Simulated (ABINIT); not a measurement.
In2S3 (R-3c), treated twice.

```xyz
10
Lattice="3.2805 1.8940 5.8567 -3.2805 1.8940 5.8567 0.0000 -3.7880 5.8567" Properties=species:S:1:pos:R:3 pbc="T T T"
In    0.0000    0.0000    6.2374
In    0.0000    0.0000    2.5477
In    0.0000    0.0000   11.3327
In    0.0000    0.0000   15.0224
S    -1.2466    1.8940   10.2492
S    -1.0170   -2.0266   10.2492
S     2.2635    0.1326   10.2492
S     1.2466   -1.8940    7.3208
S     1.0170    2.0266    7.3208
S    -2.2635   -0.1326    7.3208
```

The cell and positions come from the Crystallography Open Database and are kept as given unless a step says otherwise.

The first (ABINIT, G0W0 on PBEsol, norm-conserving files, 2×2×2 mesh, 169 bands, screening to 87.1 eV, Godby-Needs plasmon pole) moved the gap on the mesh from 0.61 eV to 1.15 eV.

What gap does the second give (ABINIT, QSGW on PBEsol, norm-conserving files, 2×2×2 mesh, 169 bands, screening to 87.1 eV, Godby-Needs plasmon pole, carried to self-consistency)?

1.30 eV, that is +0.15 eV from the first. Updating levels and orbitals weakens the screening, and without vertex terms the gap overshoots.

A denser mesh or path gives a starting gap of 0.45 eV: the GW mesh misses a band edge, so its gaps are not the fundamental one.

The 2×2×2 mesh is coarse for this cell, which bears on the long-range parts of exchange and screening.

Wall times in the study that this comes from, which may hold more runs than are used here (ABINIT, PBEsol, In2S3, 10 atoms, cutoff 31 Ha), all on 4 MPI ranks of Arm Neoverse V1, shared host:

| run | k-mesh | bands | screening cutoff | frequencies | runs | wall time |
| --- | --- | --- | --- | --- | --- | --- |
| SCF | 4×4×4 | – | – | – | 1 | 3.5 min |
| states at fixed density | 2×2×2 | 185 | – | – | 1 | 2.8 min |
| screening | 2×2×2 | 169 | 3.2 Ha | plasmon pole | 1 | 2.6 min |
| G0W0 self-energy | 2×2×2 | 169 | 3.2 Ha | plasmon pole | 1 | 22 s |
| QSGW self-energy, one cycle | 2×2×2 | 169 | 3.2 Ha | plasmon pole | 3 | 3.6 to 4.1 min each |
| screening, one cycle | 2×2×2 | 169 | 3.2 Ha | plasmon pole | 4 | 51 s to 1.8 min each |

Each time is that of one step. Some steps read the files of earlier runs, which need not all be listed here.

[Paths, hosts, dates, memory and timing lines, banners, echoed tables and standing remarks are left out of the program output.]

[Logs are printed without paths, hosts, clocks, repeated set-up lines and the standing remarks that a program may print on its own settings, such as how far it seeks lower states.]

[Runs of the session that timed out or met a known fault of the program may be left out.]

[Hosts, paths, dates, database ids (printed as entryN), source tags and the programs' standing remarks are cut or masked in the printed files.]

[G0W0 gaps are taken among the corrected bands and points alone; a level outside them can change the order at an edge.]

[Where the unnamed code stands beside ABINIT at settings called matched, ABINIT's density can come from a denser mesh and the files from another edition; pairs whose starting gaps differed by over 0.03 eV were left out, so agreement reads better than it is.]
